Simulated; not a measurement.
**What AlAu (Pm-3m) distorts into**

Which phase does AlAu (Pm-3m) fall into along its unstable mode, and how much energy does it gain?

Method: DFT LDA, scalar-relativistic, plane waves, norm-conserving pseudopotentials.

This is a report of a sequence of runs, with most program output left out.

## Step 1: The structure

Symmetry: Pm-3m, No. 221, cubic system. Conventional cell: a = 3.147 Å, b = 3.147 Å, c = 3.147 Å, α = 90.00°, β = 90.00°, γ = 90.00°. Nearest to Al lie 8 Au at 2.73 Å. Nearest to Au lie 8 Al at 2.73 Å. Farther neighbours are not listed.

## Step 2: The dispersion

The cell comes from relaxations at this level that are not shown. Stability and thermal properties need the whole zone. Linear response on a 4×4×4 q mesh gives force constants as far as a supercell of that size would.

input.yaml reads:

```yaml
crystal:
  lattice:
    - [3.1472634365, 0.0, 0.0]
    - [0.0, 3.1472634365, 0.0]
    - [0.0, 0.0, 3.1472634365]
  atoms:
    - { symbol: Al, position: [0.0, 0.0, 0.0] }
    - { symbol: Au, position: [0.5, 0.5, 0.5] }
kpoints:
  mp_grid: { grid: [12, 12, 12] }
hamiltonian:
  xc: lda
  pseudopotentials: { kind: nc }
scf:
  occupations: { method: methfessel_paxton, width: 0.15 }
output:
  eigenvalues: true
phonons:
  method: dfpt
  qmesh: [4, 4, 4]
  temperatures: { t_max: 1000, t_step: 50 }
  qpath:
    path:
      - [[0.0, 0.0, 0.0], [0.0, 0.5, 0.0], [0.5, 0.5, 0.0], [0.0, 0.0, 0.0], [0.5, 0.5, 0.5], [0.0, 0.5, 0.0]]
      - [[0.5, 0.5, 0.5], [0.5, 0.5, 0.0]]
    npoints: 10
```

Launch:

```console
> dft run input.yaml --threads 4 --pin off --max-ram 7168MiB --backend cpu --events-out ev --progress --plain --runs-dir out
```

The job ended after 7.3 min (4 threads of Arm Neoverse V1, shared host; peak memory 3.3 GiB; 28 min of CPU time).

This step gave:

- volume per atom: 15.59 Å³
- gap on the k-mesh: 0 eV
- sum-rule residual before enforcement: 2.23e-5 eV/Å²
- lowest frequency on the path: -46.70 cm⁻¹
- point group: m-3m
- highest frequency on the path or at a solved wavevector: 286.8 cm⁻¹
- highest optical mode at the zone centre (no LO-TO term): 159.5 cm⁻¹
- lowest optical zone-centre mode: 159.5 cm⁻¹
- lowest mode on the q mesh (acoustic modes at Γ apart): -46.7 cm⁻¹

Frequencies (cm⁻¹) solved at each irreducible wavevector; negative means imaginary. Frequencies by wavevector, by row:

| q in reciprocal lattice units | star | mode 1 | mode 2 | mode 3 | mode 4 | mode 5 | mode 6 |
| --- | --- | --- | --- | --- | --- | --- | --- |
| 0 0 0 | 1 | 0 | 0 | 0 | 159.5 | 159.5 | 159.5 |
| 0 0 0.25 | 6 | 20.3 | 20.3 | 68.1 | 176 | 176 | 231.9 |
| 0 0 -0.5 | 3 | 30.4 | 30.4 | 86.2 | 183.9 | 183.9 | 286.8 |
| 0 0.25 0.25 | 12 | -6 | 20.8 | 70.8 | 177.8 | 209.8 | 249.2 |
| 0 0.25 -0.5 | 12 | 18 | 51.3 | 53.9 | 177.6 | 221.3 | 266.5 |
| 0 -0.5 -0.5 | 3 | -46.7 | -46.7 | -42.1 | 168.3 | 243.3 | 243.3 |
| 0.25 0.25 0.25 | 8 | 40.5 | 40.5 | 52.2 | 208.2 | 208.2 | 240.1 |
| 0.25 0.25 -0.5 | 12 | 33.5 | 37.7 | 54.2 | 206.8 | 214.4 | 249.7 |
| 0.25 -0.5 -0.5 | 6 | 30.9 | 30.9 | 57.4 | 201.4 | 235.2 | 235.2 |
| -0.5 -0.5 -0.5 | 1 | 66.3 | 66.3 | 66.3 | 218.9 | 218.9 | 218.9 |

Interpolated from a 4×4×4 q mesh. Phonon branches along the path, in cm⁻¹:

| point | branch 1 | branch 2 | branch 3 | branch 4 | branch 5 | branch 6 |
| --- | --- | --- | --- | --- | --- | --- |
| Γ | 0 | 0 | 0 | 160 | 160 | 160 |
| halfway | 20 | 20 | 68 | 176 | 176 | 232 |
| X | 30 | 30 | 86 | 184 | 184 | 287 |
| halfway | 18 | 51 | 54 | 178 | 221 | 266 |
| M | -47 | -47 | -42 | 168 | 243 | 243 |
| halfway | -6 | 21 | 71 | 178 | 210 | 249 |
| Γ | 0 | 0 | 0 | 160 | 160 | 160 |
| halfway | 40 | 40 | 52 | 208 | 208 | 240 |
| R | 66 | 66 | 66 | 219 | 219 | 219 |
| halfway | 34 | 38 | 54 | 207 | 214 | 250 |
| X | 30 | 30 | 86 | 184 | 184 | 287 |
| jump to R | 66 | 66 | 66 | 219 | 219 | 219 |
| halfway | 31 | 31 | 57 | 201 | 235 | 235 |
| M | -47 | -47 | -42 | 168 | 243 | 243 |

Symmetry leaves 10 wavevectors to solve. The lowest mode among them, the acoustic zeros apart, lies at q = (0, -0.5, -0.5) and is imaginary, 46.7i cm⁻¹, so the energy falls along it.

## Step 3: The mode frozen in, largest atomic shift 0 Å

The mode followed lies at q = (0, -0.5, -0.5) with frequency 46.7i cm⁻¹ and is 2-fold degenerate, the softest among the wavevectors solved. At small amplitude the distorted cell has space group no. 51 by a symmetry search on the positions. The undistorted cell that holds it gives the zero of energy on the same k mesh.

System of this step: AlAu. It takes space group Pm-3m (No. 221, cubic). Conventional cell: a = 3.147 Å, b = 3.147 Å, c = 3.147 Å, α = 90.00°, β = 90.00°, γ = 90.00°. Al has 8 Au at 2.73 Å nearest. Nearest to Au lie 8 Al at 2.73 Å. Farther neighbours are not listed.

input.yaml, the sections that differ from step 2:

```yaml
crystal:
  lattice:
    - [-3.1472634365, 0.0, 0.0]
    - [0.0, -3.1472634365, -3.1472634365]
    - [0.0, -3.1472634365, 3.1472634365]
  atoms:
    - { symbol: Al, position: [0.0, 1.0, 0.0] }
    - { symbol: Al, position: [0.0, 0.5, 0.5] }
    - { symbol: Au, position: [0.5, 0.0, 0.5] }
    - { symbol: Au, position: [0.5, 0.5, 0.0] }
kpoints:
  mp_grid: { grid: [12, 10, 10] }
output:
  forces: true
  stress: true
  eigenvalues: true
# hamiltonian, scf: as in step 2
# phonons: removed
```

Elapsed: 10 s, on 4 threads; peak memory 0.81 GiB.

Numbers from this step:

* pressure: 0.1892 GPa
* energy from the undistorted cell: 0 meV/atom

The run ends at a pressure of 0.19 GPa.

## Step 4: The mode frozen in, largest atomic shift 0.14 Å

The atoms are moved along the unstable eigenvector, the largest shift by 0.14 Å, with the cell fixed.

input.yaml, the sections that differ from step 3:

```yaml
crystal:
  lattice:
    - [-3.1472634365, 0.0, 0.0]
    - [0.0, -3.1472634365, -3.1472634365]
    - [0.0, -3.1472634365, 3.1472634365]
  atoms:
    - { symbol: Al, position: [0.0, 0.968545706, 0.0] }
    - { symbol: Al, position: [0.0, 0.531454294, 0.5] }
    - { symbol: Au, position: [0.5, 0.0313962463, 0.5] }
    - { symbol: Au, position: [0.5, 0.4686037537, 0.0] }
# kpoints, hamiltonian, scf, output: as in step 3
```

Wall time 20 s (4 threads); peak memory 1.1 GiB.

Numbers from this step:

| Item | Value |
| --- | --- |
| pressure | 0.09896 GPa |
| energy from the undistorted cell | -5.102 meV/atom |

The energy, extrapolated to zero smearing, is -5.10 meV/atom against the undistorted cell.

The run ends at a pressure of 0.10 GPa, with forces up to 0.083 eV/Å.

## Step 5: Energy along the mode, all amplitudes (two of the runs are shown above)

An imaginary frequency means negative curvature, so the energy should fall and then rise again as anharmonic terms take over.

This step gave:

* depth at the lowest point sampled: 5.102 meV/atom
* largest atomic shift at that point: 0.14 Å

Table of energy from the parent by largest atomic shift:

| largest atomic shift (Å) | energy from the parent (meV/atom) |
| --- | --- |
| 0.000 | 0 |
| 0.040 | -0.686 |
| 0.080 | -2.43 |
| 0.140 | -5.10 |
| 0.220 | -1.94 |
| 0.320 | 30.0 |

Displacement at unit largest shift by atom:

| atom | x (Å) | y (Å) | z (Å) | size |
| --- | --- | --- | --- | --- |
| Al1 | 0.000 | 0.707 | 0.707 | 1.000 |
| Al2 | 0.000 | -0.707 | -0.707 | 1.000 |
| Au3 | 0.000 | -0.706 | -0.706 | 0.998 |
| Au4 | 0.000 | 0.706 | 0.706 | 0.998 |

The lowest of the steps tried is at 0.14 Å, 5.10 meV/atom below the parent; the bottom of the well need not coincide with a step.

## Step 6: Relaxation from the frozen mode

Starting from the lowest point found, all atoms and the cell are let go, so that strain and other modes of the same symmetry can join in.

input.yaml: that of step 4 with these lines changed.

```diff
@@ -21 +21,6 @@
   eigenvalues: true
+relax:
+  adjacent_minimum: "off"
+  f_tol: 0.002
+  max_steps: 120
+  cell: { stress_tol: 0.03 }
```

Elapsed: 7.9 min, on 4 threads; peak memory 1.2 GiB.

Relaxation path:

| step | energy less that of the first step (eV) | largest force component (eV/Å) | pressure (GPa) | volume (Å³) |
| --- | --- | --- | --- | --- |
| 1 | 0.0000 | 0.0588 | 0.10 | 62.35 |
| 2 | -0.0275 | 0.0436 | -0.09 | 62.32 |
| 3 | -0.0510 | 0.1414 | 1.57 | 61.50 |
| 4 | -0.0158 | 0.0485 | -0.06 | 62.70 |
| 5 | -0.0555 | 0.0763 | -1.81 | 63.04 |
| 6 | -0.0592 | 0.0650 | 2.58 | 61.26 |
| 7 | -0.0591 | 0.0939 | -2.92 | 64.03 |
| 8 | -0.0717 | 0.0891 | 0.41 | 63.22 |
| 9 | -0.0795 | 0.0186 | -0.21 | 62.83 |
| 10 | -0.0809 | 0.0111 | 0.03 | 62.78 |
| 11 | -0.0810 | 0.0017 | 0.01 | 62.79 |
| 12 | -0.0810 | 0.0002 | 0.00 | 62.80 |
| 13* | -0.0852 | 0.0002 | 0.16 | 62.80 |
| 14 | -0.0862 | 0.0059 | 0.02 | 63.07 |
| 15 | -0.0864 | 0.0086 | 0.23 | 63.16 |
| 16 | -0.0865 | 0.0079 | -0.14 | 63.44 |
| 17 | -0.0866 | 0.0074 | 0.02 | 63.37 |
| 18 | -0.0866 | 0.0021 | -0.02 | 63.36 |
| 19 | -0.0866 | 0.0001 | 0.00 | 63.36 |
| 20* | -0.0867 | 0.0001 | 0.01 | 63.36 |

Relaxation steps marked * repeat the geometry before them on a plane-wave basis chosen anew for their cell, so energy and pressure can jump there. Relaxation step 4 was tried and not accepted.

The run keeps the 8 symmetry operations that it works with, so distortions that break them were not tested.

| cell as run | before | after | change |
| --- | --- | --- | --- |
| a (Å) | 3.147 | 2.838 | -9.8 % |
| b (Å) | 4.451 | 4.458 | +0.2 % |
| c (Å) | 4.451 | 5.007 | +12.5 % |
| volume (Å³/atom) | 15.59 | 15.84 | +1.6 % |

The atoms that moved most (Å, as changes of fractional coordinates times the final cell):

| atom | dx | dy | dz | length |
| --- | --- | --- | --- | --- |
| Au4 | 0.000 | 0.038 | 0.038 | 0.054 |
| Au3 | 0.000 | -0.038 | -0.038 | 0.054 |
| Al2 | 0.000 | -0.029 | -0.029 | 0.042 |
| Al1 | 0.000 | 0.029 | 0.029 | 0.042 |

This step gave:

| Quantity | Value |
| --- | --- |
| pressure | 0.008320 GPa |
| volume per atom | 15.84 Å³ |

The distorted start has space group Pmma; the relaxation ends in Pmma.

## Step 7: The new phase in its own primitive cell

The relaxed structure is symmetrised, reduced to its primitive cell and relaxed tightly, as its phonons need.

input.yaml, the sections that differ from step 6:

```yaml
crystal:
  lattice:
    - [5.0073110589, 0.0, 0.0]
    - [0.0, 2.8380100645, 0.0]
    - [0.0, 0.0, 4.4584572025]
  atoms:
    - { symbol: Al, position: [0.75, 0.0, 0.7092274757] }
    - { symbol: Al, position: [0.25, 0.0, 0.2907725243] }
    - { symbol: Au, position: [0.25, 0.5, 0.7935438501] }
    - { symbol: Au, position: [0.75, 0.5, 0.2064561499] }
kpoints:
  mp_grid: { grid: [8, 14, 10] }
relax:
  adjacent_minimum: "off"
  f_tol: 0.001
  max_steps: 60
  cell: { stress_tol: 0.01 }
# hamiltonian, scf, output: as in step 6
```

Wall time 4.4 min (4 threads); peak memory 1.2 GiB.

Step by step:

| step | energy less that of the first step (eV) | largest force component (eV/Å) | pressure (GPa) | volume (Å³) |
| --- | --- | --- | --- | --- |
| 1 | 0.0000 | 0.0043 | 0.01 | 63.36 |
| 2 | -0.0029 | 0.0167 | -0.02 | 63.47 |
| 3 | -0.0033 | 0.0053 | 0.10 | 63.63 |
| 4 | -0.0039 | 0.0048 | -0.16 | 63.71 |
| 5 | -0.0039 | 0.0068 | 0.26 | 63.56 |
| 6 | -0.0040 | 0.0003 | 0.00 | 63.67 |
| 7 | -0.0040 | 0.0024 | 0.00 | 63.71 |
| 8 | -0.0040 | 0.0005 | 0.00 | 63.71 |
| 9* | -0.0041 | 0.0005 | 0.00 | 63.71 |
| 10 | -0.0041 | 0.0001 | 0.00 | 63.72 |
| 11* | -0.0041 | 0.0001 | 0.00 | 63.72 |

Relaxation steps marked * repeat the geometry before them on a plane-wave basis chosen anew for their cell, so energy and pressure can jump there. Relaxation step 5 was tried and not accepted.

Forces are held to the 8 operations that the run works with; a distortion that breaks them can't arise in this run.

| conventional cell, symmetrised | before | after | change |
| --- | --- | --- | --- |
| a (Å) | 5.007 | 5.082 | +1.5 % |
| b (Å) | 2.838 | 2.806 | -1.1 % |
| c (Å) | 4.458 | 4.467 | +0.2 % |
| volume (Å³/atom) | 15.84 | 15.93 | +0.6 % |

The atoms that moved most (Å, as changes of fractional coordinates times the final cell):

| atom | dx | dy | dz | length |
| --- | --- | --- | --- | --- |
| Au4 | 0.000 | 0.000 | 0.017 | 0.017 |
| Au3 | 0.000 | 0.000 | -0.017 | 0.017 |
| Al2 | 0.000 | 0.000 | -0.015 | 0.015 |
| Al1 | 0.000 | 0.000 | 0.015 | 0.015 |

Final coordinates:

```xyz
4
Lattice="5.0823 0.0000 0.0000 0.0000 2.8065 0.0000 0.0000 0.0000 4.4673" Properties=species:S:1:pos:R:3 pbc="T T T"
Al    3.8117    0.0000    3.1829
Al    1.2706    0.0000    1.2844
Au    1.2706    1.4032    3.5276
Au    3.8117    1.4032    0.9397
```

Numbers from this step:

- pressure: 5.57e-4 GPa
- volume per atom: 15.93 Å³

The largest force component left is 0.083 meV/Å and the pressure is 0.001 GPa, within the tolerances set. The cell now holds 15.93 Å³/atom.

## Step 8: Modes of the new phase, k-mesh 8×14×10

A relaxed structure may still be a saddle point, so its zone-centre modes are computed. No field response is asked, since the mesh shows no gap.

input.yaml, the sections that differ from step 7:

```yaml
crystal:
  lattice:
    - [5.082316359, 0.0, 0.0]
    - [0.0, 2.8064751983, 0.0]
    - [0.0, 0.0, 4.4673262879]
  atoms:
    - { symbol: Al, position: [0.75, 0.0, 0.7124874685] }
    - { symbol: Al, position: [0.25, 0.0, 0.2875125315] }
    - { symbol: Au, position: [0.25, 0.5, 0.7896463184] }
    - { symbol: Au, position: [0.75, 0.5, 0.2103536816] }
output:
  eigenvalues: true
phonons:
  method: dfpt
# kpoints, hamiltonian, scf: as in step 7
# relax: removed
```

It took 4.2 min on 4 threads; peak memory 4 GiB; 16 min of CPU time.

Numbers from this step:

- sum-rule residual before enforcement: 1.32e-4 eV/Å²
- point group: mmm
- highest optical mode at the zone centre (no LO-TO term): 299.5 cm⁻¹
- lowest optical zone-centre mode: -48.93 cm⁻¹

Patterns of degenerate modes are one choice out of their space. Modes at Γ, with each element's share of the kinetic energy (negative means imaginary):

| mode | frequency (cm⁻¹) | symmetry | Al % | Au % |
| --- | --- | --- | --- | --- |
| 1 | -48.9 | B3u | 88 | 12 |
| 2 | 0.0 | acoustic | 12 | 88 |
| 3 | 0.0 | acoustic | 12 | 88 |
| 4 | 0.0 | acoustic | 12 | 88 |
| 5 | 14.5 | B3g | 8 | 92 |
| 6 | 41.1 | Ag | 9 | 91 |
| 7 | 54.1 | B2g | 14 | 86 |
| 8 | 147.9 | B2u | 88 | 12 |
| 9 | 154.0 | B2g | 86 | 14 |
| 10 | 167.5 | B3g | 92 | 8 |
| 11 | 271.4 | B1u | 88 | 12 |
| 12 | 299.5 | Ag | 91 | 9 |

Displacements in mode 1 (-48.9 cm⁻¹), the largest set to 1:
```
Al1  1.00  0.00  0.00
Al2  1.00  0.00  0.00
Au3 -0.14  0.00  0.00
Au4 -0.14  0.00  0.00
```

Displacements in mode 5 (14.5 cm⁻¹), the largest set to 1:
```
Al1  0.00  0.81  0.00
Al2  0.00 -0.81  0.00
Au3  0.00 -1.00  0.00
Au4  0.00  1.00  0.00
```

Before it was imposed, the acoustic sum rule was missed by 1.3e-4 eV/Å². Small misses are needed for a sound result but don't prove that mesh and cutoff are converged. The lowest optical mode is imaginary, 48.9i cm⁻¹, so the energy falls along it.

## Step 9: Results

- unstable mode of the parent: q = (0, -0.5, -0.5), 47i cm⁻¹
- depth at the lowest point sampled: 5.10 meV/atom
- largest atomic shift at that point: 0.14 Å
- space group reached (within 0.01 Å): Pmma
- energy gained over the parent (first relaxation, on the mesh of the frozen mode): 26.8 meV/atom
- volume per atom, phase reached: 15.9 Å³
- lowest optical zone-centre mode, phase reached: -48.9 cm⁻¹
- highest optical mode at the zone centre (no LO-TO term), phase reached: 300 cm⁻¹

In words: Along this mode the structure falls into Pmma, 26.8 meV/atom below the parent. At the parent's cell the well is 5.102 meV/atom deep on the steps tried, with its lowest point at a shift of 0.14 Å. Relaxing atoms and cell changes the gain by +21.65 meV/atom against the lowest step (energies at zero smearing). Most of the total comes from this relaxation. The new phase still has an imaginary mode at the zone centre of its cell, so it is a saddle point on the way to a lower structure. Of the 3 patterns followed to their end from this parent, this one ends 2.55 meV/atom above the lowest, P4/nmm. Each path keeps the symmetry of its pattern, so a lower phase may lie along a pattern not tried. With no gap, or one that is small against the smearing, the frequencies hang on the k mesh and the smearing, most of all near Kohn anomalies. Spin-orbit coupling is left out, which can matter for the heavy elements here. A phonon run warned that its eigensolver left some bands unconverged in a pass.

[Logs are printed without paths, hosts, clocks, repeated set-up lines and the standing remarks that a program may print on its own settings, such as how far it seeks lower states.]

[Hosts, paths, dates, database ids (printed as entryN), source tags and the programs' standing remarks are cut or masked in the printed files.]
